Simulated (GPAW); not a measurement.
# Bilayer T-MgI2: surface electronic structure, part 2 of 4

How far below the vacuum do the levels of bilayer T-MgI2 lie, and where along the normal do they sit? Spin–orbit coupling is left out of the bands unless a step names it.

GPAW 26.7.0; DFT, PBEsol, PAW datasets of GPAW, plane waves, scalar-relativistic.

So far: Set-up; The crystal that the slab is cut from.

### 3. Relaxation

System of this step: MgI2. The cell holds 6 atoms: 4 I and 2 Mg. Its edges and angles: a = 4.140 Å, b = 4.140 Å, c = 25.320 Å, α = 90.0°, β = 90.0°, γ = 120.0°. It derives from MgI2. How the cell was made: sheets cut from a layered crystal; 2 sheets. Regions: L1, 1 atom (1 I); L2, 1 atom (1 Mg); L3, 1 atom (1 I); rest, 3 atoms (2 I and 1 Mg). Vacuum lies along c.

The cut or typed positions aren't at rest, and spectra shift with geometry, so the relaxation comes first.

run.py

```python
import json
import numpy as np
from ase import Atoms
from ase.parallel import paropen
from gpaw import GPAW, PW, FermiDirac, Mixer, MixerDif, setup_paths
from ase.constraints import FixAtoms
from ase.optimize import BFGS

setup_paths.insert(0, '.')
atoms = Atoms(['I', 'Mg', 'I', 'I', 'Mg', 'I'],
              cell=[[4.14, 0.0, 0.0], [-2.07, 3.585345, 0.0], [0.0, 0.0, 25.32]],
              scaled_positions=[[0.333333, 0.666667, 0.703791], [0.0, 0.0, 0.635861], [0.666667, 0.333333, 0.56793], [0.333333, 0.666667, 0.43207], [0.0, 0.0, 0.364139], [0.666667, 0.333333, 0.296209]],
              pbc=(True, True, True))
params = dict(mode=PW(420),
              xc='PBEsol',
              kpts={'size': (6, 6, 1), 'gamma': True},
              occupations=FermiDirac(0.02),
              nbands=-8,
              maxiter=200,
              txt='gs.txt',
              mixer=Mixer(0.05, 8, 80))
atoms.calc = calc = GPAW(**params)
opt = BFGS(atoms, trajectory='relax.traj', logfile='relax.log')
done = opt.run(fmax=0.03, steps=45)
atoms.get_potential_energy()
ef = calc.get_fermi_level()
nk, ns = len(calc.get_ibz_k_points()), calc.get_number_of_spins()
out = dict(free=atoms.get_potential_energy(force_consistent=True), ef=ef, nel=calc.get_number_of_electrons(), cell=atoms.cell[:], frac=atoms.get_scaled_positions(wrap=False),
           eig=[[calc.get_eigenvalues(k, s) for k in range(nk)] for s in range(ns)], forces=atoms.get_forces(apply_constraint=False), done=bool(done))
out['v'] = calc.get_electrostatic_potential().mean(axis=(0, 1))
with paropen('out.json', 'w') as f:
    json.dump(out, f, default=lambda a: a.tolist())
```

Run with:

```bash
$ gpaw-setup -f PBEsol I > setup.log
$ gpaw-setup -f PBEsol Mg > setup.log
$ OMP_NUM_THREADS=1 mpirun -n 4 gpaw python run.py > run.log
```

Numbers of over 12 decimals in the logs are rounded to 6 here.

Output:

```text
__  _  _
 | _ |_)|_||  |
 |__||  | ||/\| - 26.7.0

units:  Angstrom and eV
cores:  4
OpenMP: True

Versions:

Paths:

Git-hashes:

OMP_NUM_THREADS: 1

Environment variables:
  GPAW_CPUPY:          False
  GPAW_DEBUG:          False
  GPAW_MPI_BACKEND:    cgpaw
  GPAW_MPI_OPTIONS:    None
  GPAW_NO_C_EXTENSION: False
  GPAW_NO_GPU_MPI:     False
  GPAW_TRACE:          False
  GPAW_USE_GPUS:       False

Input parameters:
  mode=PW(ecut=420.0),
  kpts=MonkhorstPack(size=(6, 6, 1), gamma=True),
  maxiter=200,
  mixer=Pulay(name='pulay', nmaxold=8, beta=0.05, weight=80, sigma=0.015, g_ss=None),
  nbands=-8,
  occupations=Occupations(name='fermi-dirac', width=0.02, fixmagmom=False),
  xc=XC(name='PBEsol')

Diagonalizing LCAO Hamiltonian
Converting LCAO to pw mode

         I

       Mg

             I

         I

       Mg
             I

Atoms  # Å, Bohr magnetons
|   | symbol |         x |        y |         z |    initial magnetic moments |
|---|--------|-----------|----------|-----------|-----------------------------|
| 0 |      I | -0.000002 | 2.390231 | 17.819988 | ( 0.0000,  0.0000,  0.0000) |
| 1 |     Mg |  0.000000 | 0.000000 | 16.100001 | ( 0.0000,  0.0000,  0.0000) |
| 2 |      I |  2.070002 | 1.195114 | 14.379988 | ( 0.0000,  0.0000,  0.0000) |
| 3 |      I | -0.000002 | 2.390231 | 10.940012 | ( 0.0000,  0.0000,  0.0000) |
| 4 |     Mg |  0.000000 | 0.000000 |  9.219999 | ( 0.0000,  0.0000,  0.0000) |
| 5 |      I |  2.070002 | 1.195114 |  7.500012 | ( 0.0000,  0.0000,  0.0000) |

Unit cell  # Å
| periodic |         x |        y |         z |   lengths |     angles |
|----------|-----------|----------|-----------|-----------|------------|
|      yes |  4.140000 | 0.000000 |  0.000000 |  4.140000 |  90.000000 |
|      yes | -2.070000 | 3.585345 |  0.000000 |  4.140000 |  90.000000 |
|      yes |  0.000000 | 0.000000 | 25.320000 | 25.320000 | 120.000001 |

Number of symmetries: 2
Symmetry operations  # r_c * U_cc + t_c -> r_c
|   | kind |            matrix            |
|---|------|------------------------------|
| 0 |  E   |  1, 0, 0,  0, 1, 0,  0, 0, 1 |
| 1 |  i   | -1, 0, 0,  0,-1, 0,  0, 0,-1 |

BZ-sampling:
  Number of BZ points: 36
  Number of IBZ points: 20

  Monkhorst-Pack size: [6, 6, 1]
  Monkhorst-Pack shift: [0.083333, 0.083333, 0.0]

K-points  # in reciprocal-cell coordinates
|     |                                coordinates |     weight |
|-----|--------------------------------------------|------------|
|   0 | (  0.00000000,   0.00000000,   0.00000000) | 0.02777778 |
|   1 | (  0.00000000,   0.16666667,   0.00000000) | 0.05555556 |
|   2 | (  0.00000000,   0.33333333,   0.00000000) | 0.05555556 |
|   3 | (  0.00000000,   0.50000000,   0.00000000) | 0.02777778 |
|   4 | (  0.16666667,  -0.33333333,   0.00000000) | 0.05555556 |
|   5 | (  0.16666667,  -0.16666667,   0.00000000) | 0.05555556 |
|   6 | (  0.16666667,   0.00000000,   0.00000000) | 0.05555556 |
|   7 | (  0.16666667,   0.16666667,   0.00000000) | 0.05555556 |
|   8 | (  0.16666667,   0.33333333,   0.00000000) | 0.05555556 |
|   9 | (  0.16666667,   0.50000000,   0.00000000) | 0.05555556 |
| ... |                                            |            |
|  19 | (  0.50000000,   0.50000000,   0.00000000) | 0.02777778 |

Plane wave coefficients: 7382
Cutoff: 420.0 eV

Spin-components: 1 (collinear spins)
Bands:           32
Projectors:      30
Spin-degeneracy: 2
Datatype:        complex128

  Storage: CPU
  Wave functions: 73_984_000 bytes (18_496_000 per core)
  Projectors: 57_800_000 bytes (14_450_000 per core)

Parallelization:
  kpt:    4
  domain: 1
  band:   1

Density:
  Valence electrons: 48.0
  Components: 1
  Grid points: [ 20  20 120]
  Charge: 0.0  # |e|

Potential:
  Grid points: [ 20  20 120]

species:
  I:
    name:    Iodine
    Z:       53.0
    valence: 7
    core:    46
    charge:  0.0  # [|e|]
    compensation charges:
      type: gauss
      rc: 0.37  # [Å]
      lmax: 2
    cutoffs:
      filter: 2.06  # [Å]
      core: 2.90  # [Å]
    projectors
    | kind |    occ | energy [eV] | rcut [Å] |
    |------|--------|-------------|----------|
    |   5s |  2.000 |     -17.423 |    1.164 |
    |   5p |  5.000 |      -7.100 |    1.164 |
    |    s |        |       9.788 |    1.164 |
    |    p |        |      20.112 |    1.164 |
    |    d |        |       0.000 |    1.164 |

    Using partial waves for I as LCAO basis

  Mg:
    name:    Magnesium
    Z:       12.0
    valence: 10
    core:    2
    charge:  0.0  # [|e|]
    compensation charges:
      type: gauss
      rc: 0.33  # [Å]
      lmax: 2
    cutoffs:
      filter: 1.86  # [Å]
      core: 0.54  # [Å]
    projectors
    | kind |    occ | energy [eV] | rcut [Å] |
    |------|--------|-------------|----------|
    |   2s |  2.000 |     -79.588 |    1.090 |
    |   3s |  2.000 |      -4.679 |    1.090 |
    |   2p |  6.000 |     -46.550 |    1.085 |
    |   3p |  0.000 |      -1.306 |    1.085 |
    |    d |        |       0.000 |    1.037 |

    Using partial waves for Mg as LCAO basis

Reference energy: -784715.371796  # eV

eigensolver:
  PPCG
  Converge bands: occupied
  niter=2

density mixing:
  Pulay-Mixer
  Linear mixing parameters: 0.05
  Old densities: 8
  Fourier metric: weight=80, sigma=0.015

occupation numbers:
  Fermi-Dirac:
    width: 0.0200  # eV

poisson solver:
  ecut: 3360.0  # eV

xc functional:
  name: PBEsol with 2 nearest neighbor stencil

Initialization done in: 2.666 s

convergence criteria:
- Maximum [total energy] change in last 3 cyles: 0.0005 eV / valence electron
- Maximum integral of absolute [dens]ity change: 0.0001 electrons / valence electron
- Maximum integral of absolute [eigenst]ate change: 4e-08 eV^2 / valence electron
maximum number of iterations: 200

SCF iterations
|iter     |     time |      energy | eigst |  dens |
|---------|----------|-------------|-------|-------|
|iter:   1|       0s |  -17.096035 | -0.41 |       |
|iter:   2|       1s |  -17.056329 | -2.12 | -1.39 |
|iter:   3|       1s |  -16.882586 | -1.92 | -1.42 |
|iter:   4|       2s |  -16.872975 | -2.70 | -1.67 |
|iter:   5|       3s |  -16.872294c| -2.89 | -1.81 |
|iter:   6|       3s |  -16.871508c| -3.41 | -2.14 |
|iter:   7|       4s |  -16.871171c| -3.77 | -2.79 |
|iter:   8|       4s |  -16.871161c| -4.39 | -3.18 |
|iter:   9|       5s |  -16.871167c| -4.77 | -3.31 |
|iter:  10|       6s |  -16.871166c| -5.08 | -3.44 |
|iter:  11|       6s |  -16.871165c| -5.53 | -4.07c|
|iter:  12|       7s |  -16.871165c| -5.88 | -4.13c|
|iter:  13|       7s |  -16.871165c| -6.23 | -4.40c|
[...]
Transition (v -> c):
  (s=0, k=0, n=23, [0.00, 0.00, 0.00]) -> (s=0, k=3, n=24, [0.00, 0.50, 0.00])
Direct/indirect transitions are different
Direct gap: 3.755 eV
Transition at: (s=0, k=0, n=23, [0.00, 0.00, 0.00])

Forces  # eV/Ang
|        x |        y |        z |
|----------|----------|----------|
|  0.00001 | -0.00000 | -0.24469 |  # I    0
|  0.00000 |  0.00000 |  0.01137 |  # Mg   1
| -0.00000 |  0.00000 |  0.27048 |  # I    2
|  0.00000 | -0.00000 | -0.27048 |  # I    3
| -0.00000 | -0.00000 | -0.01137 |  # Mg   4
| -0.00001 |  0.00000 |  0.24469 |  # I    5

Force computation time: 0.092  # s

         I

       Mg
             I

         I

       Mg

             I

Atoms  # Å, Bohr magnetons
|   | symbol |         x |         y |         z |    initial magnetic moments |
|---|--------|-----------|-----------|-----------|-----------------------------|
| 0 |      I | -0.000000 |  2.390230 | 17.762128 | ( 0.0000,  0.0000,  0.0000) |
| 1 |     Mg |  0.000000 |  0.000000 | 16.102672 | ( 0.0000,  0.0000,  0.0000) |
| 2 |      I |  2.070001 |  1.195114 | 14.444054 | ( 0.0000,  0.0000,  0.0000) |
| 3 |      I | -0.000001 |  2.390231 | 10.875946 | ( 0.0000,  0.0000,  0.0000) |
| 4 |     Mg | -0.000000 | -0.000000 |  9.217328 | ( 0.0000,  0.0000,  0.0000) |
| 5 |      I |  2.070000 |  1.195115 |  7.557872 | ( 0.0000,  0.0000,  0.0000) |

Unit cell  # Å
| periodic |         x |        y |         z |   lengths |     angles |
|----------|-----------|----------|-----------|-----------|------------|
|      yes |  4.140000 | 0.000000 |  0.000000 |  4.140000 |  90.000000 |
|      yes | -2.070000 | 3.585345 |  0.000000 |  4.140000 |  90.000000 |
|      yes |  0.000000 | 0.000000 | 25.320000 | 25.320000 | 120.000001 |

Initialization done in: 0.183 s

convergence criteria:
- Maximum [total energy] change in last 3 cyles: 0.0005 eV / valence electron
- Maximum integral of absolute [dens]ity change: 0.0001 electrons / valence electron
- Maximum integral of absolute [eigenst]ate change: 4e-08 eV^2 / valence electron
maximum number of iterations: 200

SCF iterations
|iter     |     time |      energy | eigst |  dens |
|---------|----------|-------------|-------|-------|
|iter:   1|      15s |  -17.088159 | -2.04 |       |
|iter:   2|      16s |  -17.026877 | -3.06 | -1.88 |
|iter:   3|      16s |  -16.924311 | -1.94 | -1.99 |
|iter:   4|      17s |  -16.910174 | -2.95 | -2.38 |
|iter:   5|      17s |  -16.906033c| -3.94 | -2.69 |
|iter:   6|      18s |  -16.902639c| -3.62 | -2.63 |
|iter:   7|      19s |  -16.902611c| -4.93 | -2.86 |
|iter:   8|      19s |  -16.902299c| -4.58 | -2.87 |
|iter:   9|      20s |  -16.902259c| -5.94 | -3.34 |
|iter:  10|      20s |  -16.902249c| -6.53 | -3.63 |
|iter:  11|      21s |  -16.902248c| -7.36 | -3.99 |
|iter:  12|      22s |  -16.902248c| -7.53c| -4.33c|

Converged in 12 steps
SCF loop duration: 7.149 s (0.596 s/step)
Energy contributions relative to reference atoms: (reference = -784715.371796)

Energy contributions:
  Kinetic:          23.991373
  Coulomb:         -21.564344
  Zero:             -0.145617
  External:          0.000000
  Xc:              -19.183659
  Entropy:           0.000000
  Spinorbit:         0.000000
  ----------------------------
  Free energy:     -16.902248
  Extrapolated:    -16.902248

dipole moment: (0.000020, 0.000035, 0.000249)  # |e|*Ang

Fermi level: 0.435
Eigenvalues  # (at kpt = [0.000, 0.000, 0.000])
| band index |      eig [eV] | occ [0-2] |
|------------|---------------|-----------|
[...]
|        ... |               |           |
[...]
Gap: 3.609 eV
Transition (v -> c):
  (s=0, k=0, n=23, [0.00, 0.00, 0.00]) -> (s=0, k=16, n=24, [0.50, 0.00, 0.00])
Direct/indirect transitions are different
Direct gap: 3.917 eV
Transition at: (s=0, k=0, n=23, [0.00, 0.00, 0.00])

Forces  # eV/Ang
|        x |        y |        z |
|----------|----------|----------|
| -0.00000 | -0.00000 |  0.03547 |  # I    0
|  0.00000 | -0.00000 |  0.00908 |  # Mg   1
| -0.00000 |  0.00000 | -0.02034 |  # I    2
|  0.00000 | -0.00000 |  0.02034 |  # I    3
| -0.00000 |  0.00000 | -0.00908 |  # Mg   4
|  0.00000 |  0.00000 | -0.03547 |  # I    5

Force computation time: 0.095  # s

         I

       Mg
             I

         I

       Mg

             I

Atoms  # Å, Bohr magnetons
|   | symbol |         x |         y |         z |    initial magnetic moments |
|---|--------|-----------|-----------|-----------|-----------------------------|
| 0 |      I | -0.000000 |  2.390230 | 17.767426 | ( 0.0000,  0.0000,  0.0000) |
| 1 |     Mg |  0.000000 |  0.000000 | 16.102565 | ( 0.0000,  0.0000,  0.0000) |
| 2 |      I |  2.070001 |  1.195114 | 14.438441 | ( 0.0000,  0.0000,  0.0000) |
| 3 |      I | -0.000001 |  2.390231 | 10.881559 | ( 0.0000,  0.0000,  0.0000) |
| 4 |     Mg | -0.000000 | -0.000000 |  9.217435 | ( 0.0000,  0.0000,  0.0000) |
| 5 |      I |  2.070000 |  1.195115 |  7.552574 | ( 0.0000,  0.0000,  0.0000) |

Unit cell  # Å
| periodic |         x |        y |         z |   lengths |     angles |
|----------|-----------|----------|-----------|-----------|------------|
|      yes |  4.140000 | 0.000000 |  0.000000 |  4.140000 |  90.000000 |
|      yes | -2.070000 | 3.585345 |  0.000000 |  4.140000 |  90.000000 |
|      yes |  0.000000 | 0.000000 | 25.320000 | 25.320000 | 120.000001 |

Initialization done in: 0.182 s

convergence criteria:
- Maximum [total energy] change in last 3 cyles: 0.0005 eV / valence electron
- Maximum integral of absolute [dens]ity change: 0.0001 electrons / valence electron
- Maximum integral of absolute [eigenst]ate change: 4e-08 eV^2 / valence electron
maximum number of iterations: 200

SCF iterations
|iter     |     time |      energy | eigst |  dens |
|---------|----------|-------------|-------|-------|
|iter:   1|      22s |  -16.904065c| -4.13 |       |
|iter:   2|      23s |  -16.903558c| -5.22 | -2.92 |
|iter:   3|      24s |  -16.902705c| -4.09 | -3.03 |
|iter:   4|      24s |  -16.902584c| -4.72 | -3.41 |
|iter:   5|      25s |  -16.902555c| -6.31 | -3.50 |
|iter:   6|      25s |  -16.902513c| -5.24 | -3.58 |
|iter:   7|      26s |  -16.902512c| -7.02 | -3.94 |
|iter:   8|      27s |  -16.902510c| -7.16 | -3.97 |
|iter:   9|      27s |  -16.902510c| -7.79c| -4.55c|

Converged in 9 steps
SCF loop duration: 5.007 s (0.556 s/step)
Energy contributions relative to reference atoms: (reference = -784715.371796)

Energy contributions:
  Kinetic:          23.441397
  Coulomb:         -21.105166
  Zero:             -0.145182
  External:          0.000000
  Xc:              -19.093559
  Entropy:          -0.000000
  Spinorbit:         0.000000
  ----------------------------
  Free energy:     -16.902510
  Extrapolated:    -16.902510

dipole moment: (0.000093, 0.000162, 0.001142)  # |e|*Ang

Fermi level: 0.435
Eigenvalues  # (at kpt = [0.000, 0.000, 0.000])
| band index |      eig [eV] | occ [0-2] |
|------------|---------------|-----------|
[...]
|        ... |               |           |
[...]
|         24 |         2.229 |     0.000 |
|         25 |         2.716 |     0.000 |
|         26 |         3.129 |     0.000 |
|         27 |         3.169 |     0.000 |
|         28 |         4.346 |     0.000 |
|         29 |         4.502 |     0.000 |
|         30 |         5.000 |     0.000 |
|         31 |         5.385 |     0.000 |

Gap: 3.598 eV
Transition (v -> c):
  (s=0, k=0, n=23, [0.00, 0.00, 0.00]) -> (s=0, k=16, n=24, [0.50, 0.00, 0.00])
Direct/indirect transitions are different
Direct gap: 3.902 eV
Transition at: (s=0, k=0, n=23, [0.00, 0.00, 0.00])

Forces  # eV/Ang
|        x |        y |        z |
|----------|----------|----------|
|  0.00001 | -0.00000 |  0.01015 |  # I    0
|  0.00000 | -0.00000 |  0.00912 |  # Mg   1
| -0.00000 |  0.00000 |  0.00722 |  # I    2
|  0.00000 | -0.00000 | -0.00722 |  # I    3
| -0.00000 |  0.00000 | -0.00912 |  # Mg   4
| -0.00001 |  0.00000 | -0.01015 |  # I    5

Force computation time: 0.093  # s
```

The job ended after 31 s (4 MPI ranks of AMD EPYC 9R45, shared host).

Relaxation path:

```
step  energy less that of the first step (eV)  largest force (eV/Å)
   1                                   0.0000                0.2925
   2                                  -0.0042                0.2705
   3                                  -0.0311                0.0355
   4                                  -0.0313                0.0102
```

The atoms that moved most (Å):

```
atom     dx     dy      dz  length
  I3  0.000  0.000   0.058   0.058
  I4  0.000  0.000  -0.058   0.058
  I1  0.000  0.000  -0.053   0.053
  I6  0.000  0.000   0.053   0.053
```

Final coordinates:

```cif
data_structure
_symmetry_space_group_name_H-M 'P 1'
_symmetry_Int_Tables_number 1
_cell_length_a 4.1400
_cell_length_b 4.1400
_cell_length_c 25.3200
_cell_angle_alpha 90.000
_cell_angle_beta 90.000
_cell_angle_gamma 120.000
_cell_volume 375.83
loop_
_atom_site_label
_atom_site_type_symbol
_atom_site_fract_x
_atom_site_fract_y
_atom_site_fract_z
_atom_site_occupancy
I1 I 0.33333 0.66667 0.70172 1
Mg2 Mg 0.00000 0.00000 0.63596 1
I3 I 0.66667 0.33333 0.57024 1
I4 I 0.33333 0.66667 0.42976 1
Mg5 Mg 0.00000 0.00000 0.36404 1
I6 I 0.66667 0.33333 0.29828 1
```

Numbers from this step:

```yaml
free_energy: -16.90 eV
fermi_energy: 0.4352 eV
gap_on_the_k_mesh: 3.598 eV
ionisation_potential_upper_face: 6.399 eV
upper_vacuum_level_less_the_lowest_empty_level_kohn_sham_affinity: 2.801 eV
ionisation_potential_lower_face: 6.399 eV
```

The relaxation ends 5.2 meV an atom lower, with a reported largest force of 0.010 eV/Å.

(Continued in part 3 of 4.)

[Logs are printed without paths, hosts, clocks, repeated set-up lines and the standing remarks that a program may print on its own settings, such as how far it seeks lower states.]

[Hosts, paths, dates, database ids (printed as entryN), source tags and the programs' standing remarks are cut or masked in the printed files.]

[Maps of the electrostatic potential energy from the unnamed code leave out the sawtooth potential of an applied field or a dipole correction, so their vacuum need not be flat; work functions include it.]
